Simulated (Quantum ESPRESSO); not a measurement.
## Collinear magnetic orders of PrAl3 with Quantum ESPRESSO

Aim: find out which collinear order of PrAl3 costs least.

Method: PBE with U = 3.6 eV on Pr f (atomic projectors); plane waves with SSSP 1.3 efficiency PBE potentials, no spin-orbit coupling, in Quantum ESPRESSO 7.5.

This is a report of a sequence of runs, with most program output left out.

## 1. Set-up

Symmetry: Pm-3m, No. 221, cubic system. Conventional cell: a = 4.380 Å, b = 4.380 Å, c = 4.380 Å, α = 90.00°, β = 90.00°, γ = 90.00°. Nearest to Pr lie 12 Al at 3.10 Å. Al has 4 Pr at 3.10 Å and 8 Al at 3.10 Å nearest. Farther neighbours are not listed.

Coordinates:

```cif
data_structure
_symmetry_space_group_name_H-M 'Pm-3m'
_symmetry_Int_Tables_number 221
_cell_length_a 4.3803
_cell_length_b 4.3803
_cell_length_c 4.3803
_cell_angle_alpha 90.000
_cell_angle_beta 90.000
_cell_angle_gamma 90.000
_cell_volume 84.05
loop_
_atom_site_label
_atom_site_type_symbol
_atom_site_symmetry_multiplicity
_atom_site_Wyckoff_symbol
_atom_site_fract_x
_atom_site_fract_y
_atom_site_fract_z
_atom_site_occupancy
Pr1 Pr 1 a 0.00000 0.00000 0.00000 1
Al1 Al 3 c 0.00000 0.50000 0.50000 1
```

The cell comes from Materials Project 2023-11-01, a database of computed structures, and need not be the stable phase.

## 2. Run 1, typed as ferro +

The signs are those of the starting moments on the seeded atoms, the atoms that are given a moment.

pw.in reads:

```
&CONTROL
  calculation = 'scf'
  prefix = 'pwscf'
  outdir = './tmp'
  pseudo_dir = './pseudo'
  disk_io = 'nowf'
/
&SYSTEM
  ibrav = 0
  celldm(1) = 8
  nat = 4
  ntyp = 2
  ecutwfc = 50
  ecutrho = 400
  nbnd = 20
  occupations = 'smearing'
  smearing = 'fd'
  degauss = 0.00734986
  nspin = 2
  starting_magnetization(1) = 0.1538
  starting_magnetization(2) = 0
/
&ELECTRONS
  conv_thr = 8d-09
  electron_maxstep = 150
  mixing_beta = 0.3
/
ATOMIC_SPECIES
Pr    140.9077 Pr.paw.z_13.atompaw.wentzcovitch.v1.2.upf
Al     26.9815 Al.pbe-n-kjpaw_psl.1.0.0.UPF
CELL_PARAMETERS alat
   1.0347008784934    0.0000000000000    0.0000000000000
   0.0000000000000    1.0347008784934    0.0000000000000
   0.0000000000000    0.0000000000000    1.0347008784934
ATOMIC_POSITIONS crystal
Pr      0.0000000000    0.0000000000    0.0000000000
Al      0.0000000000    0.5000000000    0.5000000000
Al      0.5000000000    0.0000000000    0.5000000000
Al      0.5000000000    0.5000000000    0.0000000000
K_POINTS automatic
6 6 6 0 0 0
HUBBARD {atomic}
U Pr-4f 3.6000
```

Command:

```sh
OMP_NUM_THREADS=1 mpirun -n 2 pw.x -nk 2 -in pw.in > pw.out
```

Elapsed: 90 s, on 2 MPI ranks of Arm Neoverse V2, shared host; peak memory 0.92 GiB; 3 min of CPU time.

Spin moment in the atom's sphere by atom:

```
atom  spin moment in the atom's sphere (μB)
 Pr1                                   2.22
 Al2                                   0.04
 Al3                                   0.04
 Al4                                   0.04
```

Numbers from this step:

```yaml
smearing_term_ts: 0.1320 eV
magnetization: 2.486 μB
absolute_magnetization: 2.523 μB
final_state: ferromagnetic
```

Spin density in the ac plane at fractional y = 0.000, with atoms of Pr and Al within 0.2 Å of it.

Ten even steps from '_' (0.0 e/Å³) to '@' (2.7 e/Å³), each cell a mean:
```
%%++..__________________::##
::::..__________________..::
____________________________
____________________________
____________________________
____________________________
____________________________
____________________________
____________________________
____________________________
____________________________
__..____________________....
++==..__________________::++
@@++____________________::%%
```
Columns run along a (4.4 Å), rows up along c (4.4 Å). Atoms in or near the plane, at fractional coordinates: Pr at (0.00, 0.00), Al at (0.50, 0.50).

Valence density in the ac plane at fractional y = 0.000, with atoms of Pr and Al within 0.2 Å of it. It is the smooth field of the valence electrons, not physical close to the nuclei.

Ten even steps from '_' (0.1 e/Å³) to '@' (3.7 e/Å³), each cell a mean:
```
@@%%==..______________::##@@
##**--..______________..++##
--::..__________________..::
____________________________
____________________________
____________________________
____________________________
____________________________
____________________________
____________________________
....____________________....
++==::________________..--==
%%%%==..______________::**%%
@@%%++..______________--##@@
```
Columns run along a (4.4 Å), rows up along c (4.4 Å). Atoms in or near the plane, at fractional coordinates: Pr at (0.00, 0.00), Al at (0.50, 0.50).

## 3. Start 2: antiferro q=(1/2,1/2,1/2) +−

The cell is doubled to 8 atoms to hold this order. The wavevector q is in fractions of the reciprocal vectors of the crystal's primitive cell, as the cells of these inputs are built from it; moments change sign between cells as cos(2π q·R).

pw.in reads:

```
&CONTROL
  calculation = 'scf'
  prefix = 'pwscf'
  outdir = './tmp'
  pseudo_dir = './pseudo'
  disk_io = 'nowf'
/
&SYSTEM
  ibrav = 0
  celldm(1) = 8
  nat = 8
  ntyp = 3
  ecutwfc = 50
  ecutrho = 400
  nbnd = 33
  occupations = 'smearing'
  smearing = 'fd'
  degauss = 0.00734986
  nspin = 2
  starting_magnetization(1) = 0.1538
  starting_magnetization(2) = -0.1538
  starting_magnetization(3) = 0
/
&ELECTRONS
  conv_thr = 1.6d-08
  electron_maxstep = 150
  mixing_beta = 0.3
/
ATOMIC_SPECIES
Pr1   140.9077 Pr.paw.z_13.atompaw.wentzcovitch.v1.2.upf
Pr2   140.9077 Pr.paw.z_13.atompaw.wentzcovitch.v1.2.upf
Al     26.9815 Al.pbe-n-kjpaw_psl.1.0.0.UPF
CELL_PARAMETERS alat
   2.0694017569867    0.0000000000000    0.0000000000000
   1.0347008784934    1.0347008784934    0.0000000000000
   1.0347008784934    0.0000000000000    1.0347008784934
ATOMIC_POSITIONS crystal
Pr1     0.0000000000    0.0000000000    0.0000000000
Pr2     0.5000000000    0.0000000000    0.0000000000
Al      0.5000000000    0.5000000000    0.5000000000
Al      0.0000000000    0.5000000000    0.5000000000
Al      0.0000000000    0.0000000000    0.5000000000
Al      0.5000000000    0.0000000000    0.5000000000
Al      0.0000000000    0.5000000000    0.0000000000
Al      0.5000000000    0.5000000000    0.0000000000
K_POINTS automatic
3 6 6 0 0 0
HUBBARD {atomic}
U Pr1-4f 3.6000
U Pr2-4f 3.6000
```

Elapsed: 9.5 min, on 2 MPI ranks; peak memory 1.8 GiB.

Spin moment in the atom's sphere by atom:

```
atom  spin moment in the atom's sphere (μB)
 Pr1                                   2.28
 Pr2                                  -1.99
 Al3                                   0.01
 Al4                                   0.01
 Al5                                   0.01
 Al6                                   0.01
 Al7                                   0.01
 Al8                                   0.01
```

Read from the output:

- smearing term TS: 0.3032 eV
- magnetization: 0.427 μB
- absolute magnetization: 4.952 μB
- final state: ferrimagnetic

Spin density in the ac plane at fractional y = 0.000, with atoms of Pr and Al within 0.2 Å of it.

Ten even steps from '_' (-2.4 e/Å³) to '@' (2.5 e/Å³), each cell a mean:
```
@@%%++================--..__::================++##
####**++================--::::==================++
++++++++++======================================++
==================================================
==================================================
==================================================
==================================================
==================================================
==================================================
==================================================
==================================================
==================================================
==================================================
==========================================++====++
++========================================++++++**
##++================--..::================++**##%%
@@**==================..__::================++**@@
```
Columns run along a (8.8 Å), rows up along c (6.2 Å). Atoms in or near the plane, at fractional coordinates: Pr at (0.00, 0.00), Pr at (0.50, 0.00), Al at (0.00, 0.50), Al at (0.50, 0.50).

Valence density in the ac plane at fractional y = 0.000, with atoms of Pr and Al within 0.2 Å of it. It is the smooth field of the valence electrons, not physical close to the nuclei.

Ten even steps from '0' (0.1 e/Å³) to '9' (3.7 e/Å³), each cell a mean:
```
9952000000269973000000148
8874100000026885200000014
3554100000002454200000001
0122100000000122100000000
0000000000000000000000000
0000000000000000000000000
0000000000000000000000000
0000000000000000000000000
0000000000000000000000000
0000000000000000000000000
0000000000000000000000000
0000000000000000000000000
0000000001000000000000000
0000000012221000000012221
3000000014554100000003565
7300000003788510000002689
9720000001589841000000379
```
Columns run along a (8.8 Å), rows up along c (6.2 Å). Atoms in or near the plane, at fractional coordinates: Pr at (0.00, 0.00), Pr at (0.50, 0.00), Al at (0.00, 0.50), Al at (0.50, 0.50).

## 4. Run 3, typed as antiferro q=(0,0,1/2) +−

The cell is doubled to 8 atoms to hold this order.

pw.in reads:

```
&CONTROL
  calculation = 'scf'
  prefix = 'pwscf'
  outdir = './tmp'
  pseudo_dir = './pseudo'
  disk_io = 'nowf'
/
&SYSTEM
  ibrav = 0
  celldm(1) = 8
  nat = 8
  ntyp = 3
  ecutwfc = 50
  ecutrho = 400
  nbnd = 33
  occupations = 'smearing'
  smearing = 'fd'
  degauss = 0.00734986
  nspin = 2
  starting_magnetization(1) = 0.1538
  starting_magnetization(2) = -0.1538
  starting_magnetization(3) = 0
/
&ELECTRONS
  conv_thr = 1.6d-08
  electron_maxstep = 150
  mixing_beta = 0.3
/
ATOMIC_SPECIES
Pr1   140.9077 Pr.paw.z_13.atompaw.wentzcovitch.v1.2.upf
Pr2   140.9077 Pr.paw.z_13.atompaw.wentzcovitch.v1.2.upf
Al     26.9815 Al.pbe-n-kjpaw_psl.1.0.0.UPF
CELL_PARAMETERS alat
   1.0347008784934    0.0000000000000    0.0000000000000
   0.0000000000000    1.0347008784934    0.0000000000000
   0.0000000000000    0.0000000000000    2.0694017569867
ATOMIC_POSITIONS crystal
Pr1     0.0000000000    0.0000000000    0.0000000000
Pr2     0.0000000000    0.0000000000    0.5000000000
Al      0.0000000000    0.5000000000    0.2500000000
Al      0.0000000000    0.5000000000    0.7500000000
Al      0.5000000000    0.0000000000    0.2500000000
Al      0.5000000000    0.0000000000    0.7500000000
Al      0.5000000000    0.5000000000    0.0000000000
Al      0.5000000000    0.5000000000    0.5000000000
K_POINTS automatic
6 6 3 0 0 0
HUBBARD {atomic}
U Pr1-4f 3.6000
U Pr2-4f 3.6000
```

Elapsed: 9.4 min, on 2 MPI ranks; peak memory 1.9 GiB; 19 min of CPU time.

Spin moment in the atom's sphere by atom:

```
atom  spin moment in the atom's sphere (μB)
 Pr1                                   2.23
 Pr2                                  -2.15
 Al3                                   0.01
 Al4                                   0.01
 Al5                                   0.01
 Al6                                   0.01
 Al7                                   0.03
 Al8                                  -0.03
```

Numbers from this step:

```yaml
smearing_term_ts: 0.2542 eV
magnetization: 0.122 μB
absolute_magnetization: 4.934 μB
final_state: antiferromagnetic
```

## 5. Start 4: antiferro q=(0,1/2,1/2) +−

This order needs a doubled cell of 8 atoms.

pw.in reads:

```
&CONTROL
  calculation = 'scf'
  prefix = 'pwscf'
  outdir = './tmp'
  pseudo_dir = './pseudo'
  disk_io = 'nowf'
/
&SYSTEM
  ibrav = 0
  celldm(1) = 8
  nat = 8
  ntyp = 3
  ecutwfc = 50
  ecutrho = 400
  nbnd = 33
  occupations = 'smearing'
  smearing = 'fd'
  degauss = 0.00734986
  nspin = 2
  starting_magnetization(1) = 0.1538
  starting_magnetization(2) = -0.1538
  starting_magnetization(3) = 0
/
&ELECTRONS
  conv_thr = 1.6d-08
  electron_maxstep = 150
  mixing_beta = 0.3
/
ATOMIC_SPECIES
Pr1   140.9077 Pr.paw.z_13.atompaw.wentzcovitch.v1.2.upf
Pr2   140.9077 Pr.paw.z_13.atompaw.wentzcovitch.v1.2.upf
Al     26.9815 Al.pbe-n-kjpaw_psl.1.0.0.UPF
CELL_PARAMETERS alat
   1.0347008784934    0.0000000000000    0.0000000000000
   0.0000000000000    2.0694017569867    0.0000000000000
   0.0000000000000    1.0347008784934    1.0347008784934
ATOMIC_POSITIONS crystal
Pr1     0.0000000000    0.0000000000    0.0000000000
Pr2     0.0000000000    0.5000000000    0.0000000000
Al      0.0000000000    0.0000000000    0.5000000000
Al      0.0000000000    0.5000000000    0.5000000000
Al      0.5000000000    0.7500000000    0.5000000000
Al      0.5000000000    0.2500000000    0.5000000000
Al      0.5000000000    0.2500000000    0.0000000000
Al      0.5000000000    0.7500000000    0.0000000000
K_POINTS automatic
6 3 6 0 0 0
HUBBARD {atomic}
U Pr1-4f 3.6000
U Pr2-4f 3.6000
```

The job ended after 17 min (2 MPI ranks; peak memory 1.9 GiB).

Read from the output:

```yaml
smearing_term_ts: 0.2960 eV
magnetization: 0.255 μB
absolute_magnetization: 4.787 μB
final_state: ferrimagnetic
largest_moment: 2.200 μB
```

## 6. Run 5 (no spin polarisation)

pw.in reads:

```
&CONTROL
  calculation = 'scf'
  prefix = 'pwscf'
  outdir = './tmp'
  pseudo_dir = './pseudo'
  disk_io = 'nowf'
/
&SYSTEM
  ibrav = 0
  celldm(1) = 8
  nat = 4
  ntyp = 2
  ecutwfc = 50
  ecutrho = 400
  nbnd = 19
  occupations = 'smearing'
  smearing = 'fd'
  degauss = 0.00734986
/
&ELECTRONS
  conv_thr = 8d-09
  electron_maxstep = 150
  mixing_beta = 0.3
/
ATOMIC_SPECIES
Pr    140.9077 Pr.paw.z_13.atompaw.wentzcovitch.v1.2.upf
Al     26.9815 Al.pbe-n-kjpaw_psl.1.0.0.UPF
CELL_PARAMETERS alat
   1.0347008784934    0.0000000000000    0.0000000000000
   0.0000000000000    1.0347008784934    0.0000000000000
   0.0000000000000    0.0000000000000    1.0347008784934
ATOMIC_POSITIONS crystal
Pr      0.0000000000    0.0000000000    0.0000000000
Al      0.0000000000    0.5000000000    0.5000000000
Al      0.5000000000    0.0000000000    0.5000000000
Al      0.5000000000    0.5000000000    0.0000000000
K_POINTS automatic
6 6 6 0 0 0
HUBBARD {atomic}
U Pr-4f 3.6000
```

Elapsed: 62 s, on 2 MPI ranks; peak memory 0.87 GiB.

Numbers from this step:

| Property | Result |
| --- | --- |
| smearing term TS | 0.4151 eV |
| final state | non-magnetic (no spin polarisation) |

## 7. What a mistake does

As a test, an input with a fault in it is run.

pw.in reads:

```
&CONTROL
  calculation = 'scf'
  prefix = 'pwscf'
  outdir = './tmp'
  pseudo_dir = './pseudo'
  disk_io = 'nowf'
/
&SYSTEM
  ibrav = 0
  nat = 4
  ntyp = 2
  ecutwfc = 50
  ecutrho = 400
  nbnd = 22
  occupations = 'smearing'
  smearing = 'fd'
  degauss = 0.00734986
  nspin = 2
  starting_magnetization(1) = 0.1538
  starting_magnetization(2) = 0
  tot_charge = -4
/
&ELECTRONS
  conv_thr = 8d-09
  electron_maxstep = 75
  mixing_beta = 0.3
/
ATOMIC_SPECIES
Pr    140.9077 Pr.paw.z_13.atompaw.wentzcovitch.v1.2.upf
Al     26.9815 Al.pbe-n-kjpaw_psl.1.0.0.UPF
CELL_PARAMETERS angstrom
   4.3803210000    0.0000000000    0.0000000000
   0.0000000000    4.3803210000    0.0000000000
   0.0000000000    0.0000000000    4.3803210000
ATOMIC_POSITIONS crystal
Pr      0.0000000000    0.0000000000    0.0000000000
Al      0.0000000000    0.5000000000    0.5000000000
Al      0.5000000000    0.0000000000    0.5000000000
Al      0.5000000000    0.5000000000    0.0000000000
K_POINTS automatic
6 6 6 0 0 0
HUBBARD {atomic}
U Pr-4f 3.6000
```

The job ended after 2.3 min (2 MPI ranks; peak memory 0.92 GiB; 4.6 min of CPU time).

The run converged, but its input is faulty, so its numbers are not to be trusted.

The fault in the input: a charge that the cell can't hold.

Side by side:

```
                   quantity  this run  same start on sound input  difference
        largest moment (μB)    2.2138                     2.2199    -0.00609
         magnetization (μB)     2.347                      2.486      -0.139
absolute magnetization (μB)     2.517                      2.523    -0.00600
```

One result that differs is the magnetization, 2.35 μB against 2.49 μB.

## 8. Energies of the orders

An order is kept where moments of 0.15 μB or more survive with the typed signs; meshes match where a doubled cell samples the same k points as the first cell.

Ferrimagnetic means that a moment over 0.15 μB on a transition or rare-earth metal, induced ones included, opposes the net moment. Orders:

```
                       start        final state  typed order kept  energy over the lowest (meV a seeded atom)  largest site moment (μB)  net moment (μB a cell of the first run)  mesh matched  CPU time (s)
                     ferro +      ferromagnetic               yes                                       44.96                      2.22                                    2.486           yes         180.5
antiferro q=(1/2,1/2,1/2) +-      ferrimagnetic               yes                                       328.3                     2.276                                   0.2134           yes          1137
    antiferro q=(0,0,1/2) +-  antiferromagnetic               yes                                           0                     2.228                                  0.06098           yes          1124
  antiferro q=(0,1/2,1/2) +-      ferrimagnetic               yes                                         302                       2.2                                   0.1274           yes          1994
        no spin polarisation       non-magnetic                 -                                        2495                         0                                        0           yes           123
```

## 9. Fillings of the first corrected shells

```
                       start  type  spin                         occupation numbers
                     ferro +    Pr    up  0.007 0.007 0.007 0.007 0.770 0.770 0.770
                     ferro +    Pr  down  0.005 0.005 0.005 0.005 0.005 0.005 0.007
antiferro q=(1/2,1/2,1/2) +-   Pr1    up  0.007 0.007 0.007 0.008 0.778 0.778 0.778
antiferro q=(1/2,1/2,1/2) +-   Pr1  down  0.005 0.005 0.005 0.005 0.005 0.005 0.006
antiferro q=(1/2,1/2,1/2) +-   Pr2    up  0.008 0.008 0.008 0.008 0.009 0.009 0.009
antiferro q=(1/2,1/2,1/2) +-   Pr2  down  0.014 0.014 0.014 0.338 0.338 0.338 0.992
    antiferro q=(0,0,1/2) +-   Pr1    up  0.007 0.007 0.007 0.008 0.769 0.769 0.776
    antiferro q=(0,0,1/2) +-   Pr1  down  0.004 0.005 0.005 0.005 0.006 0.006 0.007
    antiferro q=(0,0,1/2) +-   Pr2    up  0.005 0.005 0.005 0.006 0.006 0.006 0.007
    antiferro q=(0,0,1/2) +-   Pr2  down  0.007 0.008 0.008 0.008 0.622 0.622 0.972
  antiferro q=(0,1/2,1/2) +-   Pr1    up  0.007 0.007 0.007 0.008 0.641 0.641 0.965
  antiferro q=(0,1/2,1/2) +-   Pr1  down  0.005 0.005 0.005 0.006 0.006 0.006 0.007
  antiferro q=(0,1/2,1/2) +-   Pr2    up  0.007 0.007 0.007 0.008 0.008 0.009 0.009
  antiferro q=(0,1/2,1/2) +-   Pr2  down  0.013 0.013 0.014 0.339 0.341 0.341 0.992
```

## 10. Outcome

- moments, largest by run: 2.22, 2.28, 2.23, 2.20, 0 μB
- spread of the energies of the runs with moments: 328 meV a seeded atom

Under a U these runs seem to end in unlike orbital states: the fillings of their corrected shells differ, or their energies lie too far apart for exchange alone. The differences are then no exchange energies, and the ranking says little of the magnetic order. Seeding all runs from one set of occupation matrices is the usual remedy. Open 4f shells have many stationary orbital fillings, so the state need not be the lowest, and spin-only moments miss the orbital part. Energies are free energies at an electronic temperature of 1160 K, which lowers moments and differences where the moments are itinerant. Degenerate orbitals of a corrected shell are partly filled. Whether a state of lower symmetry lies under this one was not tested; under a U it often does.

[Logs and program files are shortened in this print: banners, set-up blocks, solver, clock and traceback lines can be left out without a mark of their own.]

[Logs are printed without paths, hosts, clocks, repeated set-up lines and the standing remarks that a program may print on its own settings, such as how far it seeks lower states.]

[Hosts, paths, dates, database ids (printed as entryN), source tags and the programs' standing remarks are cut or masked in the printed files.]

[Where a cell is said to come from a database of computed structures, the database is the Materials Project.]
